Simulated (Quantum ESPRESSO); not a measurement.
**ScS (Fm-3m): functionals and potentials for phonons**

How much do the vibrations of ScS (Fm-3m) move from one level of theory to another?

Calculated with Quantum ESPRESSO 7.5; DFT LDA, scalar-relativistic, plane waves, PseudoDojo norm-conserving pseudopotentials.

This is a report of a sequence of runs, with most program output left out.

The database entry behind the starting cell differs from later determinations by our own check (about 0.5 % short, Sc-poor sample), so it need not match the best structure at ambient conditions.

## 1. Starting point

The structure is cubic, space group Fm-3m (No. 225). The conventional cell has a = 5.166 Å, b = 5.166 Å, c = 5.166 Å, α = 90.00°, β = 90.00°, γ = 90.00°. Nearest to Sc lie 6 S at 2.58 Å. S has 6 Sc at 2.58 Å nearest. Farther neighbours and most contacts between anions are not listed.

## 2. A first look

Before anything dear is run, a loose run with smearing shows whether this is a metal and how far the cell is from rest.

probe.in reads:

```
 &control
    calculation='scf',
    prefix='x',
    outdir='./tmp',
    pseudo_dir='./pseudo',
    tprnfor=.true.,
    tstress=.true.,
    verbosity='high',
 /
 &system
    ibrav=0,
    nat=2,
    ntyp=2,
    ecutwfc=78.0,
    occupations='smearing',
    smearing='gaussian',
    degauss=0.01,
 /
 &electrons
    conv_thr=1.0d-07,
    mixing_beta=0.7,
    electron_maxstep=100,
 /
ATOMIC_SPECIES
 Sc     44.9559  Sc.upf
 S      32.0600  S.upf
CELL_PARAMETERS angstrom
     0.000000000    2.583000000    2.583000000
     2.583000000    0.000000000    2.583000000
     2.583000000    2.583000000    0.000000000
ATOMIC_POSITIONS crystal
 Sc     0.500000000   0.500000000   0.500000000
 S      0.000000000   0.000000000   0.000000000
K_POINTS automatic
 6 6 6 0 0 0
```

Launch:

```bash
$ OMP_NUM_THREADS=1 mpirun -n 4 pw.x -nk 4 -in probe.in > probe.out
```

Run time: 4.5 s. Hardware: 4 MPI ranks of Intel Xeon at 2.70GHz, shared host.

Read from the output:

```yaml
volume_per_atom: 17.23 Å³
pressure: -4.388 GPa
gap_on_the_k_mesh: 0 eV
```

No gap opens on this mesh, so smearing is kept; the start stands at -4.4 GPa.

## 3. Relaxation

The relaxation runs at a cutoff a fifth above that of the response, since stress converges more slowly with the basis than frequencies do. Forces and stress are brought to rest with tight thresholds.

relax.in reads:

```
 &control
    calculation='vc-relax',
    prefix='x',
    outdir='./tmp',
    pseudo_dir='./pseudo',
    tprnfor=.true.,
    tstress=.true.,
    forc_conv_thr=2.0d-05,
    etot_conv_thr=1.0d-07,
    nstep=40,
 /
 &system
    ibrav=0,
    nat=2,
    ntyp=2,
    ecutwfc=94,
    occupations='smearing',
    smearing='mv',
    degauss=0.02,
 /
 &electrons
    conv_thr=1.0d-11,
    mixing_beta=0.7,
    electron_maxstep=100,
 /
 &ions
 /
 &cell
    press_conv_thr=0.2,
 /
ATOMIC_SPECIES
 Sc     44.9559  Sc.upf
 S      32.0600  S.upf
CELL_PARAMETERS angstrom
     0.000000000    2.583000000    2.583000000
     2.583000000    0.000000000    2.583000000
     2.583000000    2.583000000    0.000000000
ATOMIC_POSITIONS crystal
 Sc     0.500000000   0.500000000   0.500000000
 S      0.000000000   0.000000000   0.000000000
K_POINTS automatic
 12 12 12 0 0 0
```

Launch:

```bash
$ OMP_NUM_THREADS=1 mpirun -n 4 pw.x -nk 4 -in relax.in > relax.out
```

Wall time 93 s (4 MPI ranks); 6.2 min of CPU time.

Relaxation path:

| step | energy less that of the first step (eV) | largest force (eV/Å) | pressure (GPa) | volume (Å³) |
| --- | --- | --- | --- | --- |
| 1 | 0.0000 | 0.0000 | -4.37 | 34.47 |
| 2 | -0.0153 | 0.0000 | -2.03 | 33.71 |
| 3 | -0.0191 | 0.0000 | 0.14 | 33.07 |
| 4 | -0.0191 | 0.0000 | 0.00 | 33.11 |
| 5 | -0.0191 | 0.0000 | 0.00 | 33.11 |
| 6 | -0.0191 | 0.0000 | 0.00 | 33.11 |

| conventional cell, symmetrised | before | after | change |
| --- | --- | --- | --- |
| a (Å) | 5.166 | 5.097 | -1.3 % |
| b (Å) | 5.166 | 5.097 | -1.3 % |
| c (Å) | 5.166 | 5.097 | -1.3 % |
| volume (Å³/atom) | 17.23 | 16.56 | -3.9 % |

The relaxed structure:

```cif
data_structure
_symmetry_space_group_name_H-M 'P 1'
_symmetry_Int_Tables_number 1
_cell_length_a 3.6044
_cell_length_b 3.6044
_cell_length_c 3.6044
_cell_angle_alpha 60.000
_cell_angle_beta 60.000
_cell_angle_gamma 60.000
_cell_volume 33.11
loop_
_atom_site_label
_atom_site_type_symbol
_atom_site_fract_x
_atom_site_fract_y
_atom_site_fract_z
_atom_site_occupancy
Sc1 Sc 0.50000 0.50000 0.50000 1
S2 S 0.00000 0.00000 0.00000 1
```

The last row of the table of steps is pw.x's closing run on a basis chosen anew for the final cell, so its energy can jump.

Read from the output:

| Quantity | Value |
| --- | --- |
| volume per atom | 16.56 Å³ |
| pressure | -0.002 GPa |

The volume changes by -3.9 % from the cell with which this run began.

## 4. Self-consistent run for the response

Perturbation theory inherits every error of the wavefunctions, so the threshold is set near the limit of the arithmetic. Smearing stays on, as the first look found no gap above 0.3 eV.

scf.in reads:

```
 &control
    calculation='scf',
    prefix='x',
    outdir='./tmp',
    pseudo_dir='./pseudo',
    tprnfor=.true.,
    tstress=.true.,
 /
 &system
    ibrav=0,
    nat=2,
    ntyp=2,
    ecutwfc=78.0,
    occupations='smearing',
    smearing='mv',
    degauss=0.02,
 /
 &electrons
    conv_thr=1.0d-12,
    mixing_beta=0.7,
    electron_maxstep=100,
 /
ATOMIC_SPECIES
 Sc     44.9559  Sc.upf
 S      32.0600  S.upf
CELL_PARAMETERS angstrom
     0.000000000    2.548698469    2.548698469
     2.548698469    0.000000000    2.548698469
     2.548698469    2.548698469    0.000000000
ATOMIC_POSITIONS crystal
 Sc     0.500000000   0.500000000   0.500000000
 S      0.000000000   0.000000000   0.000000000
K_POINTS automatic
 12 12 12 0 0 0
```

Launch:

```bash
$ OMP_NUM_THREADS=1 mpirun -n 4 pw.x -nk 4 -in scf.in > scf.out
```

The job ended after 13 s (4 MPI ranks; 50 s of CPU time).

Numbers from this step:

- pressure: -0.03 GPa

The cell stands at -0.03 GPa, close enough for phonons.

## 5. Zone-centre response

At q = 0 one unit cell holds all displacements; symmetry groups them into irreducible representations that are solved one by one. With smeared occupations no response to a homogeneous field can be asked.

ph.in reads:

```
phonons
 &inputph
    prefix='x',
    outdir='./tmp',
    fildyn='g.dyn',
    tr2_ph=1.0d-18,
    alpha_mix(1)=0.4,
    nmix_ph=8,
 /
0.000000000000 0.000000000000 0.000000000000
```

Launch:

```bash
$ OMP_NUM_THREADS=1 mpirun -n 4 ph.x -nk 4 -in ph.in > ph.out
```

The job ended after 2.8 min (4 MPI ranks; 11 min of CPU time).

This step gave:

- largest acoustic frequency at the zone centre before the sum rule: 1.58 cm⁻¹
- highest optical zone-centre mode (no LO-TO term): 338.7 cm⁻¹
- lowest optical zone-centre mode: 338.7 cm⁻¹

The acoustic modes at Γ come out as far as 1.6 cm⁻¹ from zero, where they should vanish, a small numerical error.

## 6. Zone-centre analysis

A rigid shift of the crystal must cost nothing, but grids and finite bases break this; the acoustic sum rule is imposed before the matrix is diagonalised again.

dynmat.in reads:

```
 &input
    fildyn='g.dyn',
    asr='simple',
    fileig='dynmat.eig',
 /
```

Launch:

```bash
$ dynmat.x -in dynmat.in > dynmat.out
```

Wall time 0.68 s (1 thread).

Unit eigenvectors of the mass-weighted matrix after the sum rule; no LO-TO term. Modes at Γ, with each element's share of the kinetic energy:

| mode | frequency (cm⁻¹) | symmetry | Sc % | S % |
| --- | --- | --- | --- | --- |
| 1 | 0.0 | acoustic | 58 | 42 |
| 2 | 0.0 | acoustic | 58 | 42 |
| 3 | 0.0 | acoustic | 58 | 42 |
| 4 | 338.7 | T1u | 42 | 58 |
| 5 | 338.7 | T1u | 42 | 58 |
| 6 | 338.7 | T1u | 42 | 58 |

Displacements in mode 5 (338.7 cm⁻¹), the largest set to 1:
```
Sc1  0.00  0.00 -0.71
S2   0.00  0.00  1.00
```

The rule moves no optical mode by more than 0.1 cm⁻¹.

## 7. Relaxing the cell and atoms, PBE, PseudoDojo NC

Each level has its own equilibrium cell, and frequencies belong to that cell.

The potential files change with the level, under the same file names as before.

This step: DFT PBE, scalar-relativistic, plane waves, PseudoDojo norm-conserving pseudopotentials (Quantum ESPRESSO 7.5).

Edit relax.in of step 3 so:

```diff
@@ -34,5 +34,5 @@
 CELL_PARAMETERS angstrom
-     0.000000000    2.583000000    2.583000000
-     2.583000000    0.000000000    2.583000000
-     2.583000000    2.583000000    0.000000000
+     0.000000000    2.548698469    2.548698469
+     2.548698469    0.000000000    2.548698469
+     2.548698469    2.548698469    0.000000000
 ATOMIC_POSITIONS crystal
```

Launch:

```bash
$ OMP_NUM_THREADS=1 mpirun -n 4 pw.x -nk 4 -in relax.in > relax.out
```

Wall time 90 s (4 MPI ranks); 6 min of CPU time.

The steps of the relaxation:

| step | energy less that of the first step (eV) | largest force (eV/Å) | pressure (GPa) | volume (Å³) |
| --- | --- | --- | --- | --- |
| 1 | 0.0000 | 0.0000 | 8.00 | 33.11 |
| 2 | -0.0465 | 0.0000 | 3.05 | 34.48 |
| 3 | -0.0558 | 0.0000 | 0.30 | 35.38 |
| 4 | -0.0559 | 0.0000 | 0.01 | 35.48 |
| 5 | -0.0559 | 0.0000 | 0.00 | 35.49 |
| 6 | -0.0559 | 0.0000 | 0.00 | 35.49 |

| conventional cell, symmetrised | before | after | change |
| --- | --- | --- | --- |
| a (Å) | 5.097 | 5.217 | +2.3 % |
| b (Å) | 5.097 | 5.217 | +2.3 % |
| c (Å) | 5.097 | 5.217 | +2.3 % |
| volume (Å³/atom) | 16.56 | 17.74 | +7.2 % |

The relaxed structure:

```cif
data_structure
_symmetry_space_group_name_H-M 'P 1'
_symmetry_Int_Tables_number 1
_cell_length_a 3.6887
_cell_length_b 3.6887
_cell_length_c 3.6887
_cell_angle_alpha 60.000
_cell_angle_beta 60.000
_cell_angle_gamma 60.000
_cell_volume 35.49
loop_
_atom_site_label
_atom_site_type_symbol
_atom_site_fract_x
_atom_site_fract_y
_atom_site_fract_z
_atom_site_occupancy
Sc1 Sc 0.50000 0.50000 0.50000 1
S2 S 0.00000 0.00000 0.00000 1
```

Read from the output:

| Property | Result |
| --- | --- |
| volume per atom | 17.74 Å³ |
| pressure | 0 GPa |

The volume changes by +7.2 % from the cell with which this run began.

## 8. Self-consistent run for the response, PBE, PseudoDojo NC

Edit scf.in of step 4 so:

```diff
@@ -26,5 +26,5 @@
 CELL_PARAMETERS angstrom
-     0.000000000    2.548698469    2.548698469
-     2.548698469    0.000000000    2.548698469
-     2.548698469    2.548698469    0.000000000
+     0.000000000    2.608285376    2.608285376
+     2.608285376    0.000000000    2.608285376
+     2.608285376    2.608285376    0.000000000
 ATOMIC_POSITIONS crystal
```

Launch:

```bash
$ OMP_NUM_THREADS=1 mpirun -n 4 pw.x -nk 4 -in scf.in > scf.out
```

Wall time 13 s (4 MPI ranks).

Numbers from this step:

| Item | Value |
| --- | --- |
| pressure | -0.02200 GPa |

## 9. Zone-centre response, PBE, PseudoDojo NC

It starts from a fresh copy of the ground state of step 8.

ph.in is that of step 5.

Launch:

```bash
$ OMP_NUM_THREADS=1 mpirun -n 4 ph.x -nk 4 -in ph.in > ph.out
```

Elapsed: 2.8 min, on 4 MPI ranks; 11 min of CPU time.

This step gave:

- largest acoustic frequency at the zone centre before the sum rule: -3.3 cm⁻¹
- highest optical zone-centre mode (no LO-TO term): 303.8 cm⁻¹
- lowest optical zone-centre mode: 303.8 cm⁻¹

The acoustic modes at Γ come out as far as 3.3 cm⁻¹ from zero, where they should vanish, a small numerical error.

## 10. Modes with the sum rule, PBE, PseudoDojo NC

dynmat.in is that of step 6.

Launch:

```bash
$ dynmat.x -in dynmat.in > dynmat.out
```

Run time: 0.72 s. Hardware: 1 thread.

Unit eigenvectors of the mass-weighted matrix after the sum rule; no LO-TO term. The modes at Γ (shares of kinetic energy by element, %):

| mode | frequency (cm⁻¹) | symmetry | Sc % | S % |
| --- | --- | --- | --- | --- |
| 1 | 0.0 | acoustic | 58 | 42 |
| 2 | 0.0 | acoustic | 58 | 42 |
| 3 | 0.0 | acoustic | 58 | 42 |
| 4 | 303.8 | T1u | 42 | 58 |
| 5 | 303.8 | T1u | 42 | 58 |
| 6 | 303.8 | T1u | 42 | 58 |

With PBE and PseudoDojo NC the highest optical mode lies at 304 cm⁻¹, -10.3 % from the first level, in a cell 7.2 % larger.

## 11. Check by a frozen phonon, PBE, PseudoDojo NC

The atoms are moved along one mode, by 0.015 Å at most in any Cartesian component, and the restoring forces give its frequency without the response code: a check of the response kernel of this functional.

frozen.in, as its differences from scf.in of step 8:

```diff
@@ -6,3 +6,2 @@
     tprnfor=.true.,
-    tstress=.true.,
  /
@@ -18,3 +17,3 @@
  &electrons
-    conv_thr=1.0d-12,
+    conv_thr=1.0d-11,
     mixing_beta=0.7,
@@ -30,4 +29,4 @@
 ATOMIC_POSITIONS crystal
- Sc     0.500000000   0.500000000   0.500000000
- S      0.000000000   0.000000000   0.000000000
+ Sc     0.503839894   0.498272123   0.497626888
+ S     -0.005384865   0.002422790   0.003328115
 K_POINTS automatic
```

Launch:

```bash
$ OMP_NUM_THREADS=1 mpirun -n 4 pw.x -nk 4 -in frozen.in > frozen.out
```

The job ended after 2.1 min (4 MPI ranks; 8.4 min of CPU time).

Read from the output:

```
frequency from the forces      : 304.1 cm⁻¹
frequency from linear response : 303.8 cm⁻¹
```

The forces give 304.1 cm⁻¹ against 303.8 cm⁻¹ from linear response after the sum rule.

## 12. Relaxation, PBEsol, PseudoDojo NC

The potential files change with the level, under the same file names as before.

This step: DFT PBEsol, scalar-relativistic, plane waves, PseudoDojo norm-conserving pseudopotentials (Quantum ESPRESSO 7.5).

relax.in is that of step 7.

Launch:

```bash
$ OMP_NUM_THREADS=1 mpirun -n 4 pw.x -nk 4 -in relax.in > relax.out
```

The job ended after 92 s (4 MPI ranks; 6.1 min of CPU time).

The steps of the relaxation:

| step | energy less that of the first step (eV) | largest force (eV/Å) | pressure (GPa) | volume (Å³) |
| --- | --- | --- | --- | --- |
| 1 | 0.0000 | 0.0000 | 3.33 | 33.11 |
| 2 | -0.0081 | 0.0000 | 1.30 | 33.68 |
| 3 | -0.0097 | 0.0000 | 0.06 | 34.05 |
| 4 | -0.0097 | 0.0000 | 0.00 | 34.07 |
| 5 | -0.0097 | 0.0000 | 0.00 | 34.07 |
| 6 | -0.0097 | 0.0000 | 0.00 | 34.07 |

| conventional cell, symmetrised | before | after | change |
| --- | --- | --- | --- |
| a (Å) | 5.097 | 5.146 | +1.0 % |
| b (Å) | 5.097 | 5.146 | +1.0 % |
| c (Å) | 5.097 | 5.146 | +1.0 % |
| volume (Å³/atom) | 16.56 | 17.03 | +2.9 % |

The relaxed structure:

```xyz
2
Lattice="0.0000 2.5730 2.5730 2.5730 0.0000 2.5730 2.5730 2.5730 0.0000" Properties=species:S:1:pos:R:3 pbc="T T T"
Sc    2.5730    2.5730    2.5730
S     0.0000    0.0000    0.0000
```

Numbers from this step:

```yaml
volume_per_atom: 17.03 Å³
pressure: 0 GPa
```

The volume changes by +2.9 % from the cell with which this run began.

## 13. Self-consistent run for the response, PBEsol, PseudoDojo NC

Edit scf.in of step 8 so:

```diff
@@ -26,5 +26,5 @@
 CELL_PARAMETERS angstrom
-     0.000000000    2.608285376    2.608285376
-     2.608285376    0.000000000    2.608285376
-     2.608285376    2.608285376    0.000000000
+     0.000000000    2.573008787    2.573008787
+     2.573008787    0.000000000    2.573008787
+     2.573008787    2.573008787    0.000000000
 ATOMIC_POSITIONS crystal
```

Launch:

```bash
$ OMP_NUM_THREADS=1 mpirun -n 4 pw.x -nk 4 -in scf.in > scf.out
```

It took 12 s on 4 MPI ranks; 47 s of CPU time.

This step gave:

| Property | Result |
| --- | --- |
| pressure | -0.02 GPa |

## 14. Linear response at Γ, PBEsol, PseudoDojo NC

It starts from a fresh copy of the ground state of step 13.

ph.in is that of step 9.

Launch:

```bash
$ OMP_NUM_THREADS=1 mpirun -n 4 ph.x -nk 4 -in ph.in > ph.out
```

Elapsed: 2.8 min, on 4 MPI ranks.

This step gave:

```yaml
largest_acoustic_frequency_at_the_zone_centre_before_the_sum_rule: -21.02 cm⁻¹
highest_optical_zone_centre_mode_no_lo_to_term: 325.5 cm⁻¹
lowest_optical_zone_centre_mode: 325.5 cm⁻¹
```

The acoustic modes at Γ come out as far as 21.0 cm⁻¹ from zero, where they should vanish, a sizeable error of basis and grid or of the response kernel of this functional.

## 15. Modes with the sum rule, PBEsol, PseudoDojo NC

dynmat.in is that of step 10.

Launch:

```bash
$ dynmat.x -in dynmat.in > dynmat.out
```

Elapsed: 0.66 s, on 1 thread.

Read from the output:

```
highest optical zone-centre mode (no LO-TO term) : 326.0 cm⁻¹
lowest optical zone-centre mode                  : 326.0 cm⁻¹
```

Unit eigenvectors of the mass-weighted matrix after the sum rule; no LO-TO term. Modes at Γ, with each element's share of the kinetic energy:

| mode | frequency (cm⁻¹) | symmetry | Sc % | S % |
| --- | --- | --- | --- | --- |
| 1 | 0.0 | acoustic | 58 | 42 |
| 2 | 0.0 | acoustic | 58 | 42 |
| 3 | 0.0 | acoustic | 58 | 42 |
| 4 | 326.0 | T1u | 42 | 58 |
| 5 | 326.0 | T1u | 42 | 58 |
| 6 | 326.0 | T1u | 42 | 58 |

With PBEsol and PseudoDojo NC the highest optical mode lies at 326 cm⁻¹, -3.8 % from the first level, in a cell 2.9 % larger.

## 16. A frozen mode, PBEsol, PseudoDojo NC

Edit frozen.in of step 11 so:

```diff
@@ -25,8 +25,8 @@
 CELL_PARAMETERS angstrom
-     0.000000000    2.608285376    2.608285376
-     2.608285376    0.000000000    2.608285376
-     2.608285376    2.608285376    0.000000000
+     0.000000000    2.573008787    2.573008787
+     2.573008787    0.000000000    2.573008787
+     2.573008787    2.573008787    0.000000000
 ATOMIC_POSITIONS crystal
- Sc     0.503839894   0.498272123   0.497626888
- S     -0.005384865   0.002422790   0.003328115
+ Sc     0.502078784   0.497921216   0.497921216
+ S     -0.002914875   0.002914875   0.002914875
 K_POINTS automatic
```

Launch:

```bash
$ OMP_NUM_THREADS=1 mpirun -n 4 pw.x -nk 4 -in frozen.in > frozen.out
```

Run time: 28 s. Hardware: 4 MPI ranks; 1.9 min of CPU time.

Read from the output:

```
frequency from the forces      : 326.3 cm⁻¹
frequency from linear response : 326 cm⁻¹
```

The forces give 326.3 cm⁻¹ against 326.0 cm⁻¹ from linear response after the sum rule and 325.5 cm⁻¹ before it.

## 17. The ladder

Simple sum rule. Levels:

| functional | potentials | ecutwfc (Ry) | k mesh | volume (Å³/atom) | pressure (GPa) | gap (eV) | optical mode 1 (cm⁻¹) | optical mode 2 (cm⁻¹) | optical mode 3 (cm⁻¹) | mean ε∞ | CPU time (s) |
| --- | --- | --- | --- | --- | --- | --- | --- | --- | --- | --- | --- |
| LDA | PseudoDojo norm-conserving | 78 | 12x12x12 | 16.56 | -0.03 | 0 | 338.7 | 338.7 | 338.7 | – | 721.6 |
| PBE | PseudoDojo norm-conserving | 78 | 12x12x12 | 17.75 | -0.02 | 0 | 303.8 | 303.8 | 303.8 | – | 731.5 |
| PBEsol | PseudoDojo norm-conserving | 78 | 12x12x12 | 17.03 | -0.02 | 0 | 326 | 326 | 326 | – | 724.6 |

## 18. What came out

* space group after relaxation: Fm-3m
* volume per atom: 16.6 Å³
* highest optical zone-centre mode (no LO-TO term): 338.7 cm⁻¹
* imaginary optical modes at the zone centre, first level (no q mesh in this session): none
* highest listed optical mode, LDA with PseudoDojo NC: 338.7 cm⁻¹
* highest listed optical mode, PBE with PseudoDojo NC: 303.8 cm⁻¹
* highest listed optical mode, PBEsol with PseudoDojo NC: 326.0 cm⁻¹

Counted from their means, the levels span 6.9 % in volume and 10.8 % in the highest listed mode. Levels with a larger cell give a softer mode. At the LDA level the optical modes of ScS (Fm-3m) at the zone centre lie at 339 cm⁻¹. These are harmonic frequencies at zero temperature: anharmonic shifts and linewidths and thermal expansion are left out. In a metal the frequencies hang on the k mesh and the smearing, most of all near Kohn anomalies. The runs are without spin polarisation, although the cell has an odd electron count or an open d or f shell, so a magnetic state was not tested.

[Host names and launcher messages were left out of these logs when they were recorded.]

[Logs are printed without paths, hosts, clocks, repeated set-up lines and the standing remarks that a program may print on its own settings, such as how far it seeks lower states.]

[Hosts, paths, dates, database ids (printed as entryN), source tags and the programs' standing remarks are cut or masked in the printed files.]
